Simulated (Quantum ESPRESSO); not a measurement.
# Magnetic state of NdAs from several starts

Does NdAs prefer parallel or opposed moments?

Method: PBE; plane waves with SSSP 1.3 efficiency PBE potentials, no spin-orbit coupling, in Quantum ESPRESSO 7.5.

### 1. The starting structure

The structure is cubic, space group Fm-3m (No. 225). The conventional cell has a = 5.958 Å, b = 5.958 Å, c = 5.958 Å, α = 90.00°, β = 90.00°, γ = 90.00°. Nd has 6 As at 2.98 Å nearest. Nearest to As lie 6 Nd at 2.98 Å. Farther neighbours are not listed.

The cell comes from the Crystallography Open Database.

### 2. Start 1: ferro +

The signs are those of the starting moments on the seeded atoms, the atoms that are given a moment.

pw.in

```
&CONTROL
  calculation = 'scf'
  prefix = 'pwscf'
  outdir = './tmp'
  pseudo_dir = './pseudo'
  disk_io = 'nowf'
  tprnfor = .true.
  tstress = .true.
/
&SYSTEM
  ibrav = 0
  celldm(1) = 8
  nat = 2
  ntyp = 2
  ecutwfc = 50
  ecutrho = 400
  nbnd = 17
  occupations = 'smearing'
  smearing = 'fd'
  degauss = 0.00734986
  nspin = 2
  starting_magnetization(1) = 0.2143
  starting_magnetization(2) = 0
/
&ELECTRONS
  conv_thr = 4d-09
  electron_maxstep = 150
  mixing_beta = 0.3
/
ATOMIC_SPECIES
Nd    144.2420 Nd.paw.z_14.atompaw.wentzcovitch.v1.2.upf
As     74.9216 As.pbe-n-rrkjus_psl.0.2.UPF
CELL_PARAMETERS alat
   0.0000000000000    0.7036867656575    0.7036867656575
   0.7036867656575    0.0000000000000    0.7036867656575
   0.7036867656575    0.7036867656575    0.0000000000000
ATOMIC_POSITIONS crystal
Nd      0.0000000000    0.0000000000    0.0000000000
As      0.5000000000    0.5000000000    0.5000000000
K_POINTS automatic
8 8 8 0 0 0
```

Command:

```console
$ OMP_NUM_THREADS=1 mpirun -n 2 pw.x -nk 2 -in pw.in > pw.out
```

Log:

```text
Program PWSCF v.7.5 starts

     file Nd.paw.z_14.atompaw.wentzcovitch.v1.2.upf: wavefunction(s)  6S 0P 5D 0D 0F renormalized
     Message from routine setup:
     using ibrav=0 with symmetry is DISCOURAGED, use correct ibrav instead

     K-points division:     npool     =       2
     Subspace diagonalization in iterative solution of the eigenvalue problem:

     G-vector sticks info
     --------------------
     sticks:   dense  smooth     PW     G-vecs:    dense   smooth      PW
     Sum        1759     859    253                48359    16889    2741

     Using Slab Decomposition

     bravais-lattice index     =            0
     lattice parameter (alat)  =       8.0000  a.u.
     unit-cell volume          =     356.8109 (a.u.)^3
     number of atoms/cell      =            2
     number of atomic types    =            2
     number of electrons       =        19.00
     number of Kohn-Sham states=           17
     kinetic-energy cutoff     =      50.0000  Ry
     charge density cutoff     =     400.0000  Ry
     scf convergence threshold =      4.0E-09
     mixing beta               =       0.3000
     number of iterations used =            8  plain     mixing
     Exchange-correlation= PBE
                           (   1   4   3   4   0   0   0)

     celldm(1)=   8.000000  celldm(2)=   0.000000  celldm(3)=   0.000000
     celldm(4)=   0.000000  celldm(5)=   0.000000  celldm(6)=   0.000000

     crystal axes: (cart. coord. in units of alat)
               a(1) = (   0.000000   0.703687   0.703687 )
               a(2) = (   0.703687   0.000000   0.703687 )
               a(3) = (   0.703687   0.703687   0.000000 )

     reciprocal axes: (cart. coord. in units 2 pi/alat)
               b(1) = ( -0.710543  0.710543  0.710543 )
               b(2) = (  0.710543 -0.710543  0.710543 )
               b(3) = (  0.710543  0.710543 -0.710543 )

     PseudoPot. # 1 for Nd read from file:
     Nd.paw.z_14.atompaw.wentzcovitch.v1.2.upf
     Pseudo is Projector augmented-wave + core cor, Zval = 14.0
     Generated using ATOMPAW code
     Shape of augmentation charge: BESSEL
     Using radial grid of 1105 points,  8 beta functions with:
                l(1) =   0
                l(2) =   0
                l(3) =   1
                l(4) =   1
                l(5) =   2
                l(6) =   2
                l(7) =   3
                l(8) =   3
     Q(r) pseudized with 0 coefficients

     PseudoPot. # 2 for As read from file:
     As.pbe-n-rrkjus_psl.0.2.UPF
     Pseudo is Ultrasoft + core correction, Zval =  5.0
     Generated using "atomic" code by A. Dal Corso  v.5.0.99 svn rev. 10869
     Using radial grid of 1209 points,  4 beta functions with:
                l(1) =   0
                l(2) =   0
                l(3) =   1
                l(4) =   1
     Q(r) pseudized with 0 coefficients

     atomic species   valence    mass     pseudopotential
     Nd               14.00   144.24200     Nd( 1.00)
     As                5.00    74.92160     As( 1.00)

     Starting magnetic structure
     atomic species   magnetization
     Nd              0.214
     As              0.000

     48 Sym. Ops., with inversion, found

   Cartesian axes

     site n.     atom                  positions (alat units)
         1        Nd     tau(   1) = (   0.0000000   0.0000000   0.0000000  )
         2        As     tau(   2) = (   0.7036868   0.7036868   0.7036868  )

     number of k points=    29  Fermi-Dirac smearing, width (Ry)=  0.0073
                       cart. coord. in units 2pi/alat
        k(    1) = (   0.0000000   0.0000000   0.0000000), wk =   0.0019531
        k(    2) = (   0.0888179   0.0888179  -0.0888179), wk =   0.0156250
        k(    3) = (   0.1776359   0.1776359  -0.1776359), wk =   0.0156250
        k(    4) = (   0.2664538   0.2664538  -0.2664538), wk =   0.0156250
        k(    5) = (  -0.3552717  -0.3552717   0.3552717), wk =   0.0078125
        [... 24 further k-points ...]

     Dense  grid:    48359 G-vectors     FFT dimensions: (  54,  54,  54)

     Smooth grid:    16889 G-vectors     FFT dimensions: (  36,  36,  36)

     Generating pointlists ...
     new r_m :   0.2903 (alat units)  2.3222 (a.u.) for type    1
     new r_m :   0.2903 (alat units)  2.3222 (a.u.) for type    2

     Initial potential from superposition of free atoms

     starting charge      18.9936, renormalised to      19.0000
     Starting wfcs are   36 randomized atomic wfcs
     Checking if some PAW data can be deallocated...

     Self-consistent Calculation

     iteration #  1     ecut=    50.00 Ry     beta= 0.30
     Davidson diagonalization with overlap
     ethr =  1.00E-02,  avg # of iterations =  1.9

     Threshold (ethr) on eigenvalues was too large:
     Diagonalizing with lowered threshold

     Davidson diagonalization with overlap
     ethr =  5.96E-04,  avg # of iterations =  2.1

     total energy              =    -555.74078443 Ry
     estimated scf accuracy    <       0.10826916 Ry

     total magnetization       =     3.01 Bohr mag/cell
     absolute magnetization    =     3.27 Bohr mag/cell

     iteration #  2     ecut=    50.00 Ry     beta= 0.30
     Davidson diagonalization with overlap
     ethr =  5.70E-04,  avg # of iterations =  1.6

     total energy              =    -555.77153921 Ry
     estimated scf accuracy    <       0.04723276 Ry

     total magnetization       =     3.02 Bohr mag/cell
     absolute magnetization    =     3.32 Bohr mag/cell

     iteration #  3     ecut=    50.00 Ry     beta= 0.30
     Davidson diagonalization with overlap
     ethr =  2.49E-04,  avg # of iterations =  1.9

     total energy              =    -555.77792007 Ry
     estimated scf accuracy    <       0.00629879 Ry

     total magnetization       =     3.01 Bohr mag/cell
     absolute magnetization    =     3.31 Bohr mag/cell

     [... further iterations left out ...]

     iteration # 18     ecut=    50.00 Ry     beta= 0.30
     Davidson diagonalization with overlap
     ethr =  2.55E-09,  avg # of iterations =  2.0

     total energy              =    -555.78034886 Ry
     estimated scf accuracy    <       0.00000005 Ry

     total magnetization       =     3.02 Bohr mag/cell
     absolute magnetization    =     3.36 Bohr mag/cell

     iteration # 19     ecut=    50.00 Ry     beta= 0.30
     Davidson diagonalization with overlap
     ethr =  2.85E-10,  avg # of iterations =  3.6

     total energy              =    -555.78034888 Ry
     estimated scf accuracy    <       0.00000013 Ry

     total magnetization       =     3.02 Bohr mag/cell
     absolute magnetization    =     3.36 Bohr mag/cell

     iteration # 20     ecut=    50.00 Ry     beta= 0.30
     Davidson diagonalization with overlap
     ethr =  2.85E-10,  avg # of iterations =  2.0

     total energy              =    -555.78034889 Ry
     estimated scf accuracy    <          5.2E-09 Ry

     total magnetization       =     3.02 Bohr mag/cell
     absolute magnetization    =     3.36 Bohr mag/cell

     iteration # 21     ecut=    50.00 Ry     beta= 0.30
     Davidson diagonalization with overlap
     ethr =  2.75E-11,  avg # of iterations =  4.1

     Magnetic moment per site  (integrated on atomic sphere of radius R)
     atom   1 (R=0.290)  charge= 11.3109  magn=  3.0785
     atom   2 (R=0.290)  charge=  4.0368  magn= -0.1484

     End of self-consistent calculation

     [... lines left out ...]
     the Fermi energy is     9.8076 ev

!    total energy              =    -555.78034889 Ry
     estimated scf accuracy    <          4.0E-10 Ry
     smearing contrib. (-TS)   =      -0.02970719 Ry
     internal energy E=F+TS    =    -555.75064170 Ry

     The total energy is F=E-TS. E is the sum of the following terms:
     one-electron contribution =     -25.60778472 Ry
     hartree contribution      =      26.55932893 Ry
     xc contribution           =     -23.44144721 Ry
     ewald contribution        =    -103.54546042 Ry
     one-center paw contrib.   =    -429.71527828 Ry

     total magnetization       =     3.02 Bohr mag/cell
     absolute magnetization    =     3.36 Bohr mag/cell

     convergence has been achieved in  21 iterations

     Forces acting on atoms (cartesian axes, Ry/au):

     atom    1 type  1   force =     0.00000000    0.00000000   -0.00000000
     atom    2 type  2   force =    -0.00000000   -0.00000000    0.00000000

     Total force =     0.000000     Total SCF correction =     0.000000

     Computing stress (Cartesian axis) and pressure

          total   stress  (Ry/bohr**3)                   (kbar)     P=       16.36
   0.00011119  -0.00000000  -0.00000000           16.36       -0.00       -0.00
   0.00000000   0.00011119   0.00000000            0.00       16.36        0.00
  -0.00000000   0.00000000   0.00011119           -0.00        0.00       16.36

=------------------------------------------------------------------------------=
   JOB DONE.
=------------------------------------------------------------------------------=
```

It took 3.8 min on 2 MPI ranks of Arm Neoverse N1, shared host; peak memory 0.64 GiB.

Spin moment in the atom's sphere by atom:

```
atom  spin moment in the atom's sphere (μB)
 Nd1                                   3.08
 As2                                  -0.15
```

Numbers from this step:

| Item | Value |
| --- | --- |
| smearing term TS | 0.4042 eV |
| pressure | 1.636 GPa |
| magnetization | 3.021 μB |
| absolute magnetization | 3.356 μB |
| final state | ferromagnetic |

### 3. Start 2: antiferro q=(0,0,1/2) +−

The cell is doubled to 4 atoms to hold this order. The wavevector q is in fractions of the reciprocal vectors of the crystal's primitive cell, as the cells of these inputs are built from it; moments change sign between cells as cos(2π q·R).

pw.in

```
&CONTROL
  calculation = 'scf'
  prefix = 'pwscf'
  outdir = './tmp'
  pseudo_dir = './pseudo'
  disk_io = 'nowf'
  tprnfor = .true.
  tstress = .true.
/
&SYSTEM
  ibrav = 0
  celldm(1) = 8
  nat = 4
  ntyp = 3
  ecutwfc = 50
  ecutrho = 400
  nbnd = 27
  occupations = 'smearing'
  smearing = 'fd'
  degauss = 0.00734986
  nspin = 2
  starting_magnetization(1) = 0.2143
  starting_magnetization(2) = -0.2143
  starting_magnetization(3) = 0
/
&ELECTRONS
  conv_thr = 8d-09
  electron_maxstep = 150
  mixing_beta = 0.3
/
ATOMIC_SPECIES
Nd1   144.2420 Nd.paw.z_14.atompaw.wentzcovitch.v1.2.upf
Nd2   144.2420 Nd.paw.z_14.atompaw.wentzcovitch.v1.2.upf
As     74.9216 As.pbe-n-rrkjus_psl.0.2.UPF
CELL_PARAMETERS alat
   0.0000000000000    0.7036867656575    0.7036867656575
   0.7036867656575    0.0000000000000    0.7036867656575
   1.4073735313150    1.4073735313150    0.0000000000000
ATOMIC_POSITIONS crystal
Nd1     0.0000000000    0.0000000000    0.0000000000
Nd2     0.0000000000    0.0000000000    0.5000000000
As      0.5000000000    0.5000000000    0.2500000000
As      0.5000000000    0.5000000000    0.7500000000
K_POINTS automatic
8 8 4 0 0 0
```

Log:

```text
     [... lines left out ...]
Program PWSCF v.7.5 starts
     [... lines left out ...]
     number of atoms/cell      =            4
     [... lines left out ...]
     number of electrons       =        38.00
     number of Kohn-Sham states=           27
     kinetic-energy cutoff     =      50.0000  Ry
     charge density cutoff     =     400.0000  Ry
     scf convergence threshold =      8.0E-09
     [... lines left out ...]
     12 Sym. Ops., with inversion, found
     [... lines left out ...]
     number of k points=    35  Fermi-Dirac smearing, width (Ry)=  0.0073
     [... lines left out ...]
     iteration # 85     ecut=    50.00 Ry     beta= 0.30
     [... lines left out ...]
[key lines of the parts left out:]
total energy              =   -1111.59240728 Ry
total magnetization       =    -0.01 Bohr mag/cell
```

Wall time 57 min (2 MPI ranks); peak memory 1.2 GiB.

Residual by cycle:

cycle, log10 residual and a bar from the least value:
```
        1        0.9 ##############################
        9        0.2 ##########################
       16       -1.7 ##############
       24       -3.6 ##
       31       -3.8 
       39       -3.1 ####
       46       -2.6 ########
       54       -2.5 ########
       61       -2.3 ##########
       69       -2.9 ######
       76       -1.2 #################
       84       -3.3 ###
```

The run was cut off at its time limit.

After 84 cycles the residual stands at 5.1e-4.

### 4. Start 3: antiferro q=(0,1/2,1/2) +−

This order needs a doubled cell of 4 atoms.

pw.in, as its differences from that of step 3:

```diff
@@ -36,10 +36,10 @@
    0.0000000000000    0.7036867656575    0.7036867656575
-   0.7036867656575    0.0000000000000    0.7036867656575
-   1.4073735313150    1.4073735313150    0.0000000000000
+   1.4073735313150    0.0000000000000    1.4073735313150
+   1.4073735313150    0.7036867656575    0.7036867656575
 ATOMIC_POSITIONS crystal
 Nd1     0.0000000000    0.0000000000    0.0000000000
-Nd2     0.0000000000    0.0000000000    0.5000000000
-As      0.5000000000    0.5000000000    0.2500000000
-As      0.5000000000    0.5000000000    0.7500000000
+Nd2     0.0000000000    0.5000000000    0.0000000000
+As      0.5000000000    0.0000000000    0.5000000000
+As      0.5000000000    0.5000000000    0.5000000000
 K_POINTS automatic
-8 8 4 0 0 0
+8 4 8 0 0 0
```

Log:

```text
     [... lines left out ...]
Program PWSCF v.7.5 starts
     [... lines left out ...]
     number of atoms/cell      =            4
     [... lines left out ...]
     number of electrons       =        38.00
     number of Kohn-Sham states=           27
     kinetic-energy cutoff     =      50.0000  Ry
     charge density cutoff     =     400.0000  Ry
     scf convergence threshold =      8.0E-09
     [... lines left out ...]
     16 Sym. Ops., with inversion, found
     [... lines left out ...]
     number of k points=    39  Fermi-Dirac smearing, width (Ry)=  0.0073
     [... lines left out ...]
     iteration # 48     ecut=    50.00 Ry     beta= 0.30
     [... lines left out ...]
[key lines of the parts left out:]
total energy              =   -1111.55902354 Ry
total magnetization       =    -0.00 Bohr mag/cell
```

It took 38 min on 2 MPI ranks; peak memory 1.3 GiB.

Residual by cycle:

cycle, log10 residual and a bar from the least value:
```
        1        0.9 ##############################
        5       -0.1 #########################
        9       -1.1 ###################
       14       -1.8 ###############
       18       -1.4 #################
       22       -1.2 ###################
       26       -1.7 ################
       30       -1.9 ###############
       34       -2.5 ###########
       39       -4.5 #
       43       -4.1 ###
       47       -4.6
```

The run was cut off at its time limit.

After 47 cycles the residual stands at 2.4e-5.

### 5. Outcome

```
state of the parallel start : ferromagnetic (from ferro +)
largest site moment         : 3.08 μB
```

No opposed start converged, so the orders are not ranked. Open 4f shells have many stationary orbital fillings, so the state need not be the lowest, and spin-only moments miss the orbital part. Without a U the 4f states are treated as itinerant, which they seldom are. Energies are free energies at an electronic temperature of 1160 K, which lowers moments and differences where the moments are itinerant.

[Logs and program files are shortened in this print: banners, set-up blocks, solver, clock and traceback lines can be left out without a mark of their own.]

[Logs are printed without paths, hosts, clocks, repeated set-up lines and the standing remarks that a program may print on its own settings, such as how far it seeks lower states.]

[Hosts, paths, dates, database ids (printed as entryN), source tags and the programs' standing remarks are cut or masked in the printed files.]

[Where a cell is said to come from a database of computed structures, the database is the Materials Project.]
